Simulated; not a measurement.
An input for the program (AlPO4 (I-4)):

```yaml
crystal:
  lattice:
    - [-2.5103561541, 2.5103561541, 3.6890807833]
    - [2.5103561541, -2.5103561541, 3.6890807833]
    - [2.5103561541, 2.5103561541, -3.6890807833]
  atoms:
    - { symbol: Al, position: [0.0, 0.0, 0.0] }
    - { symbol: P, position: [0.75, 0.25, 0.5] }
    - { symbol: O, position: [0.96197863, 0.59811174, 0.82492434] }
    - { symbol: O, position: [0.86294571, 0.03802137, 0.63613311] }
    - { symbol: O, position: [0.7731874, 0.13705429, 0.17507566] }
    - { symbol: O, position: [0.40188826, 0.2268126, 0.36386689] }
kpoints:
  mp_grid: { grid: [6, 6, 6] }
hamiltonian:
  xc: lda
  pseudopotentials: { kind: paw, paw: { folder: soft_1 }, xc_functional: pbe }
scf:
  occupations: { method: fixed }
gw:
  n_empty_bands: 342
  ecut_chi: 138
  qp_bands: [v2, c2]
  qp_kpoints: band_edges
  screening: { model: godby_needs }
```

```sh
dft run input.yaml --threads 2 --pin off --max-ram 73728MiB --backend cuda --events-out ev --progress --plain --runs-dir out --devices 1 --max-vram 13GiB
```

Estimate wall time and host memory on 1 × NVIDIA H100 80GB HBM3 (shared by 6 runs) with 2 threads of AMD EPYC 7R13 (Zen 3), shared host.

It took 5.3 min; on shared hardware allow 2.6 min to 11 min. Peak host memory was 3.9 GiB. The sizes that set the cost: 1849 plane waves a state, 36 irreducible k points, 358 bands summed, 331 plane waves in the screening and 7 SCF cycles.

The screening grows as filled bands × empty bands × pairs of k points, times the square of the screening basis for the matrix.

[Paths, hosts, dates, memory and timing lines, banners, echoed tables and standing remarks are left out of the program output.]

[Logs are printed without paths, hosts, clocks, repeated set-up lines and the standing remarks that a program may print on its own settings, such as how far it seeks lower states.]

[Runs of the session that timed out or met a known fault of the program may be left out.]

[Cells called generated may have been cut or substituted from an entry of the Crystallography Open Database or the Materials Project.]

[Hosts, paths, dates, database ids (printed as entryN), source tags and the programs' standing remarks are cut or masked in the printed files.]
